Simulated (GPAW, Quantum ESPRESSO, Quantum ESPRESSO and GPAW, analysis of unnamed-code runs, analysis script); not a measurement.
# Do two programs agree on Si_Al in AlN (P6_3mc)? (Quantum ESPRESSO and GPAW)

Aim: the levels of Si_Al in AlN (P6_3mc) from two independent programs, on the same model: a cell of 72 host atoms with 1 Al taken out and 1 Si put in. One script applies the same correction to both.

Method: two programs on one cell, in Quantum ESPRESSO and GPAW.

### Step 1. The starting structure

The cell holds 72 atoms: 35 Al, 36 N and 1 Si. Its edges and angles: a = 9.345 Å, b = 9.345 Å, c = 9.978 Å, α = 90.0°, β = 90.0°, γ = 120.0°. It derives from AlN (space group P6_3mc). Nearest the centre at fractional (0.444, 0.556, 0.500): Si34 at 0.00 Å, N11 at 1.89 Å, N43 at 1.89 Å, N35 at 1.89 Å, N40 at 1.90 Å, Al9 at 3.08 Å, Al13 at 3.08 Å, Al41 at 3.08 Å.

Coordinates:

```xyz
72
Lattice="9.3450 0.0000 0.0000 -4.6725 8.0930 0.0000 0.0000 0.0000 9.9778" Properties=species:S:1:pos:R:3 pbc="T T T"
Al    1.5575    0.8992    2.4901
Al    0.0000    1.7984    4.9845
N     1.5575    0.8992    4.3946
N     0.0000    1.7984    1.9002
Al    1.5575    0.8992    7.4790
Al    0.0000    1.7984    9.9734
N     1.5575    0.8992    9.3835
N     0.0000    1.7984    6.8891
Al    0.0000    3.5969    2.4901
Al   -1.5575    4.4961    4.9845
N     0.0000    3.5969    4.3946
N    -1.5575    4.4961    1.9002
Al    0.0000    3.5969    7.4790
Al   -1.5575    4.4961    9.9734
N     0.0000    3.5969    9.3835
N    -1.5575    4.4961    6.8891
Al   -1.5575    6.2945    2.4901
Al   -3.1150    7.1938    4.9845
N    -1.5575    6.2945    4.3946
N    -3.1150    7.1938    1.9002
Al   -1.5575    6.2945    7.4790
Al   -3.1150    7.1938    9.9734
N    -1.5575    6.2945    9.3835
N    -3.1150    7.1938    6.8891
Al    4.6725    0.8992    2.4901
Al    3.1150    1.7984    4.9845
N     4.6725    0.8992    4.3946
N     3.1150    1.7984    1.9002
Al    4.6725    0.8992    7.4790
Al    3.1150    1.7984    9.9734
N     4.6725    0.8992    9.3835
N     3.1150    1.7984    6.8891
Al    3.1150    3.5969    2.4901
Si    1.5575    4.4961    4.9845
N     3.1150    3.5969    4.3946
N     1.5575    4.4961    1.9002
Al    3.1150    3.5969    7.4790
Al    1.5575    4.4961    9.9734
N     3.1150    3.5969    9.3835
N     1.5575    4.4961    6.8891
Al    1.5575    6.2945    2.4901
Al    0.0000    7.1938    4.9845
N     1.5575    6.2945    4.3946
N     0.0000    7.1938    1.9002
Al    1.5575    6.2945    7.4790
Al    0.0000    7.1938    9.9734
N     1.5575    6.2945    9.3835
N     0.0000    7.1938    6.8891
Al    7.7875    0.8992    2.4901
Al    6.2300    1.7984    4.9845
N     7.7875    0.8992    4.3946
N     6.2300    1.7984    1.9002
Al    7.7875    0.8992    7.4790
Al    6.2300    1.7984    9.9734
N     7.7875    0.8992    9.3835
N     6.2300    1.7984    6.8891
Al    6.2300    3.5969    2.4901
Al    4.6725    4.4961    4.9845
N     6.2300    3.5969    4.3946
N     4.6725    4.4961    1.9002
Al    6.2300    3.5969    7.4790
Al    4.6725    4.4961    9.9734
N     6.2300    3.5969    9.3835
N     4.6725    4.4961    6.8891
Al    4.6725    6.2945    2.4901
Al    3.1150    7.1938    4.9845
N     4.6725    6.2945    4.3946
N     3.1150    7.1938    1.9002
Al    4.6725    6.2945    7.4790
Al    3.1150    7.1938    9.9734
N     4.6725    6.2945    9.3835
N     3.1150    7.1938    6.8891
```

Screening for the image-charge correction: ε∞ = (4.51, 4.51, 4.73) along x, y and z, ε0 = (8.19, 8.19, 9.69) along x, y and z, from a response run on this crystal (DFPT, PBEsol, ph.x of Quantum ESPRESSO) at that run's own cell.

The cell's shortest repeat is 9.3 Å.

### Step 2. Quantum ESPRESSO: the charge states

Each charge needs its own total energy at its own relaxed structure. The first state starts from small random displacements of the atoms near the defect, and the others from the structure of a charge already relaxed. A uniform background keeps charged cells neutral.

Method: Quantum ESPRESSO plane-wave DFT, PBEsol, GBRV 1.5 PBEsol potentials. One state in full; the table below says how the others differ.

pw.in

```
&CONTROL
  calculation = 'relax'
  prefix = 'pwscf'
  outdir = './tmp'
  pseudo_dir = './pseudo'
  tprnfor = .true.
  disk_io = 'low'
  nstep = 70
  forc_conv_thr = 0.00097
  etot_conv_thr = 0.0001
/
&SYSTEM
  ibrav = 0
  nat = 72
  ntyp = 3
  ecutwfc = 40
  ecutrho = 324
  nbnd = 148
  occupations = 'fixed'
  tot_charge = 1
  nosym = .true.
/
&ELECTRONS
  conv_thr = 7d-08
  electron_maxstep = 100
  mixing_beta = 0.5
/
&IONS
  ion_dynamics = 'bfgs'
/
ATOMIC_SPECIES
Al    26.9815 al_pbesol_v1.uspp.F.UPF
N     14.0070 n_pbesol_v1.2.uspp.F.UPF
Si    28.0850 si_pbesol_v1.uspp.F.UPF
CELL_PARAMETERS angstrom
   9.3449669907   -0.0000000009    0.0000000000
  -4.6724836458    8.0929788935    0.0000000000
   0.0000000000    0.0000000000    9.9778323650
ATOMIC_POSITIONS crystal
Al     0.2222222234    0.1111111100    0.2495607639
Al     0.1091500270    0.2165009831    0.5012541122
[... 6 atom lines left out ...]
Al     0.2276536820    0.4476482987    0.2472167585
[... 1 atom line left out ...]
N      0.2206470942    0.4487166772    0.4414502293
[... 1 atom line left out ...]
Al     0.2283038360    0.4470385582    0.7487836192
[... 12 atom lines left out ...]
Al     0.4457676341    0.2252000651    0.4951728979
[... 6 atom lines left out ...]
Al     0.5606909359    0.4469067300    0.2523449809
Si     0.4433441634    0.5602262035    0.5001980407
N      0.5532243006    0.4479707640    0.4389474313
[... 4 atom lines left out ...]
N      0.4452844356    0.5533864905    0.6947713422
Al     0.5573580911    0.7834179074    0.2513705301
Al     0.4414982772    0.8835664910    0.5020913162
N      0.5579033529    0.7741421456    0.4415322161
[... 1 atom line left out ...]
Al     0.5560270946    0.7795288529    0.7447700631
[... 26 atom lines left out ...]
N      0.7777777767    0.8888888900    0.6904392361
K_POINTS crystal
1
0.25 0.25 0.25 1.0
```

pp_potential.in

```
&INPUTPP
  prefix = 'pwscf'
  outdir = './tmp'
  filplot = 'potential.dat'
  plot_num = 11
/
&PLOT
  nfile = 1
  filepp(1) = 'potential.dat'
  iflag = 3
  output_format = 6
  fileout = 'potential.cube'
/
```

On the command line:

```
$ OMP_NUM_THREADS=1 mpirun -n 4 pw.x -in pw.in > pw.out
$ OMP_NUM_THREADS=1 mpirun -n 4 pp.x -in pp_potential.in > pp_potential.out
```

The program printed:

```text
[shortened: banners, details of potentials and solvers, and blank lines are left out]
     bravais-lattice index     =            0
     lattice parameter (alat)  =      17.6594  a.u.
     unit-cell volume          =    5092.3587 (a.u.)^3
     number of atoms/cell      =           72
     number of atomic types    =            3
     number of electrons       =       288.00
     number of Kohn-Sham states=          148
     kinetic-energy cutoff     =      40.0000  Ry
     charge density cutoff     =     324.0000  Ry
     scf convergence threshold =      7.0E-08
     mixing beta               =       0.5000
     number of iterations used =            8  plain     mixing
     energy convergence thresh.=      1.0E-04
     force convergence thresh. =      9.7E-04
     Exchange-correlation= SLA  PW   PSX  PSC
                           (   1   4  10   8   0   0   0)
     nstep                     =           70
     crystal axes: (cart. coord. in units of alat)
               a(1) = (   1.000000  -0.000000   0.000000 )
[...]
total energy              =    -974.59318365 Ry
     estimated scf accuracy    <          6.3E-09 Ry
     iteration #  6     ecut=    40.00 Ry     beta= 0.50
[...]
k = 0.2500 0.4330 0.2341 ( 21770 PWs)   bands (ev):
    -8.3944  -7.7050  -7.4976  -7.4502  -7.1808  -7.0678  -6.9190  -6.7821
[...]
highest occupied, lowest unoccupied level (ev):     6.7891   12.0390
!    total energy              =    -974.59318365 Ry
     estimated scf accuracy    <          5.3E-10 Ry
[...]
convergence has been achieved in   6 iterations
     Forces acting on atoms (cartesian axes, Ry/au):
     atom    1 type  1   force =     0.00026764   -0.00026166    0.00008281
[...]
Total force =     0.003623     Total SCF correction =     0.000052
[...]
bfgs converged in   9 scf cycles and   8 bfgs steps
[...]
End of BFGS Geometry Optimization
     Final energy             =    -974.5931836535 Ry
[...]
ATOMIC_POSITIONS (crystal)
Al               0.2223101699        0.1111034428        0.2491883776
[...]
JOB DONE.
```

It took 7.5 min on 4 MPI ranks of Arm Neoverse V2, shared host; peak memory 2.1 GiB; 30 min of CPU time.

The runs, on 4 MPI ranks of Arm Neoverse V2, shared host:

```
charge  moment held (μB)                k-points  occupations    outcome  force calls  largest force component (eV/Å)     time
    +1           no spin  one point at (¼, ¼, ¼)        fixed  converged            9                           0.017  7.5 min
     0                 1  one point at (¼, ¼, ¼)        fixed  converged            7                           0.017   12 min
```

### Step 3. GPAW: the charge states

Each charge needs its own total energy at its own relaxed structure. GPAW starts from the structures that Quantum ESPRESSO relaxed in the same cell. A uniform background keeps charged cells neutral.

Method: GPAW plane-wave PAW DFT, PBEsol. One state in full; the table below says how the others differ.

run.py

```python
import numpy as np
from ase.io import read, write
from ase.parallel import parprint, world
from gpaw import GPAW, PW
from gpaw import setup_paths
from ase.optimize import BFGS

setup_paths.insert(0, '.')
atoms = read('POSCAR')
calc = GPAW(mode=PW(550),
            xc='PBEsol',
            kpts=[[0.25, 0.25, 0.25]],
            charge=1,
            occupations={'name': 'fermi-dirac', 'width': 0.001},
            nbands=152,
            convergence={'density': 1e-05, 'forces': 0.001},
            maxiter=150,
            symmetry='off',
            txt='gpaw.txt')
atoms.calc = calc
opt = BFGS(atoms, trajectory='relax.traj', logfile='-')
done = opt.run(fmax=0.025, steps=80)
parprint('Converged:', done)
energy = atoms.get_potential_energy()
forces = atoms.get_forces()
parprint(f'Energy: {energy:.6f} eV, largest force {np.linalg.norm(forces, axis=1).max():.4f} eV/A')
calc.write('gs.gpw')
write('final.xyz', atoms)
for s in range(calc.get_number_of_spins()):
    parprint('Levels (eV), spin', s, calc.get_eigenvalues(kpt=0, spin=s)[-16:].round(3))
field = calc.get_electrostatic_potential()
if world.rank == 0:
    np.save('potential.npy', field)
field = calc.get_pseudo_density()
if world.rank == 0:
    np.save('density.npy', field)
```

POSCAR

```
Al N  Al N  Al N  Al N  Al N  Al N  Al N  Al N  Al Si N  Al N  Al N  Al N  Al N  Al N  Al N  Al N  Al N  Al N 
 1.0000000000000000
     9.3449669903622752   -0.0000000007526565    0.0000000000000000
    -4.6724836453524281    8.0929788937138198    0.0000000000000000
    -0.0000000000000000   -0.0000000000000000    9.9778323648025804
 Al  N   Al  N   Al  N   Al  N   Al  N   Al  N   Al  N   Al  N   Al  Si  N   Al  N   Al  N   Al  N   Al  N   Al  N   Al  N   Al  N   Al  N   Al  N  
   2   2   2   2   2   2   2   2   2   2   2   2   2   2   2   2   1   1   2   2   2   2   2   2   2   2   2   2   2   2   2   2   2   2   2   2   2
Direct
  0.2223101699389311  0.1111034427860472  0.2491883775906400
  0.1118317692202450  0.2209046750122091  0.5004464285195471
[... 6 atom lines left out ...]
  0.2242661226438006  0.4455903697936001  0.2482769784809425
[... 1 atom line left out ...]
  0.2356061725562755  0.4515588482632178  0.4436027536036367
[... 1 atom line left out ...]
  0.2207692916336851  0.4435901604231277  0.7490461910352302
[... 19 atom lines left out ...]
  0.5550941176743664  0.4455505299041659  0.2481528021115673
  0.4448860575038370  0.5557021576783108  0.5006669917431075
  0.5491952569042955  0.4511024677974758  0.4434980533085243
  0.4450062197829176  0.5557613809055805  0.1894162159193913
  0.5568037578545206  0.4434600938658182  0.7489091908295867
[... 2 atom lines left out ...]
  0.4450445694857878  0.5554876137700604  0.6796391347095321
  0.5551420989924193  0.7765175035922748  0.2482605544607405
[... 1 atom line left out ...]
  0.5490545709419132  0.7650171753784867  0.4435966587387964
[... 1 atom line left out ...]
  0.5570260147601882  0.7798358203497221  0.7489057909535815
[... 26 atom lines left out ...]
  0.7782992702883129  0.8885384850511240  0.6899113041395097
```

On the command line:

```
$ gpaw-setup -f PBEsol Al N Si
$ OMP_NUM_THREADS=1 mpirun -n 4 gpaw python run.py > stdout
```

The program printed:

```text
[shortened: banners, details of potentials and solvers, and blank lines are left out]
Input parameters:
  mode=PW(ecut=550.0),
  charge=1,
  convergence={'density': 1e-05, 'forces': 0.001},
  kpts=KPoints(kpts=array([[0.25, 0.25, 0.25]])),
  maxiter=150,
  nbands=152,
  occupations=Occupations(name='fermi-dirac', width=0.001),
  symmetry=Symmetry(point_group=False, time_reversal=False),
  xc=XC(name='PBEsol')
Atoms  # Å, Bohr magnetons
|    | symbol |         x |        y |        z |    initial magnetic moments |
|  0 |     Al |  1.558352 | 0.899158 | 2.486360 | ( 0.0000,  0.0000,  0.0000) |
[...]
Unit cell  # Å
| periodic |         x |         y |        z |  lengths |     angles |
|      yes |  9.344967 | -0.000000 | 0.000000 | 9.344967 |  90.000000 |
|      yes | -4.672484 |  8.092979 | 0.000000 | 9.344967 |  90.000000 |
|      yes | -0.000000 | -0.000000 | 9.977832 | 9.977832 | 120.000001 |
Number of symmetries: 1
[...]
Fermi level: 6.807
[...]
| band index |      eig [eV] | occ [0-2] |
|          0 |        -9.376 |     2.000 |
[...]
Gap: 5.232 eV
[...]
Forces  # eV/Ang
|        x |        y |        z |
|  0.00686 | -0.00560 | -0.00155 |  # Al   0
[...]
SCF iterations
|iter     | |      energy | eigst |  dens |force |
[...]
Converged in 8 steps
[...]
Energy contributions relative to reference atoms: (reference = -291661.090380)
Energy contributions:
  Kinetic:         503.861768
  Coulomb:        -439.246572
  Zero:             -1.857380
  External:          0.000000
  Xc:             -623.919145
  Entropy:          -0.000000
[...]
Free energy:    -561.161329
  Extrapolated:   -561.161329
[...]
Fermi level: 6.807
[...]
| band index |      eig [eV] | occ [0-2] |
|          0 |        -9.379 |     2.000 |
[...]
Gap: 5.228 eV
[...]
Forces  # eV/Ang
|        x |        y |        z |
|  0.00293 | -0.00665 | -0.00105 |  # Al   0
[key lines of the parts left out:]
dipole moment: (2.631551, 4.156362, 188.272427)  # |e|*Ang
```

The runs, on 4 MPI ranks of Arm Neoverse V2, shared host:

```
charge  moment held (μB)                k-points    occupations    outcome  force calls  largest force component (eV/Å)
    +1           no spin  one point at (¼, ¼, ¼)  0.001 eV wide  converged            3                           0.017
     0                 1  one point at (¼, ¼, ¼)  0.001 eV wide  converged            3                           0.020
```

### Step 4. Corrections

A charged cell interacts with its periodic copies and the background. The energy of a point charge, screened by the host's static dielectric constant, removes the leading part. The potential at far atoms (Gaussian weight of 0.7 Å), less the host's and less the model's, gives a shift, which enters times the charge. Each program has its own host run, band edges and elemental references.

Quantum ESPRESSO, by state, in eV:

```
charge  moment (μB)  energy over the host, electrons at the valence top  point-charge term  shift at far sites  its spread  correction
    +1            0                                             -41.144              0.261               0.026       0.013       0.287
     0            1                                             -36.167              0.000               0.094       0.024       0.000
```

GPAW, by state, in eV:

```
charge  moment (μB)  energy over the host, electrons at the valence top  point-charge term  shift at far sites  its spread  correction
    +1            0                                              -3.367              0.261               0.020       0.014       0.281
     0            1                                               1.586              0.000               0.088       0.025       0.000
```

### Step 5. Side by side

Gap and levels in eV, each from its own valence top; in brackets without the correction:

```
         program    gap         (+1/0)
Quantum ESPRESSO  4.075  4.690 (4.977)
            GPAW  4.046  4.672 (4.953)
```

Formation energies in eV, Fermi level at the valence top, the exchanged atoms taken from or given to their elements:

```
charge  Quantum ESPRESSO    GPAW  difference
    +1            -1.471  -1.454       0.017
     0             3.218   3.218       0.000
```

### Step 6. What came out

```json
{
 "difference in the gap": "0.029 eV",
 "largest difference in a level": "0.018 eV",
 "largest difference in a formation energy": "0.017 eV"
}
```

In words: The corrected levels differ by at most 0.018 eV, the gaps by 0.029 eV and the formation energies by 0.017 eV. Quantum ESPRESSO gives no stable level inside the gap between charges 0 and +1 (the lowest state changes at (+1/0) 4.69 eV), in a gap of 4.08 eV. GPAW gives no stable level inside the gap between charges 0 and +1 (the lowest state changes at (+1/0) 4.67 eV), in a gap of 4.05 eV. From the first structures the second relaxations gained under 0.001 eV. The remarks that follow take the numbers of Quantum ESPRESSO. Of the steps between neighbouring charges, (+1/0) (4.69 eV) lies outside the gap. Where such a step puts a carrier into a host band, it costs more at these k-points than at the band edge (no band-filling term is applied), and its value means little; where the carrier stays bound, the too small gap or a large relaxation puts the step outside. At charge 0 the farther half of the atoms holds 42 % of the site moments, so the unpaired carrier is spread over the cell. At this k-point the host supercell misses the unit cell's energy on a dense mesh by 0.016 eV an atom, so the levels may move on a mesh. At charge 0 the highest filled level, taken at these k-points, reaches the height of the host's conduction bottom or passes it, so a bound state there is at best a resonance with the band. Under Al-rich conditions the lowest formation energy of the charges run is negative for Fermi levels from 0.00 to 1.47 eV. Under N-rich conditions the lowest formation energy of the charges run is negative for Fermi levels from 0.00 to 4.08 eV. The foreign element is taken from its own standard phase; compounds that it forms with the host's elements would lower its chemical potential, for oxides and fluorides by several eV, and raise these energies as much, so the negative values may come from the reference alone. Where the chemical potentials rest on the N2 molecule, as in the limit rich in that element, it is taken at 0 K, with no correction of the binding and no zero-point energy. Core time for the states listed: 79 min with Quantum ESPRESSO, the first from displaced ideal sites and the others chained to it, on shared hosts. Agreement tests the programs, not the model: both share the functional, the cell, the sampling and the correction. Keep in mind: one k-point off the zone centre stands for the whole zone; PBEsol makes the gap too small and tends to spread out bound carriers.

[Logs are printed without paths, hosts, clocks, repeated set-up lines and the standing remarks that a program may print on its own settings, such as how far it seeks lower states.]

[Hosts, paths, dates, database ids (printed as entryN), source tags and the programs' standing remarks are cut or masked in the printed files.]

[Where a table of states has a column of steps, it counts the stored structures, which are thinned; the runs took as many ionic steps or more.]

[For some hosts the program warned that the k-mesh of the response run may be too coarse for force constants and the static dielectric constant; such warnings are not shown here.]

[This study's Quantum ESPRESSO runs used version 7.5.]
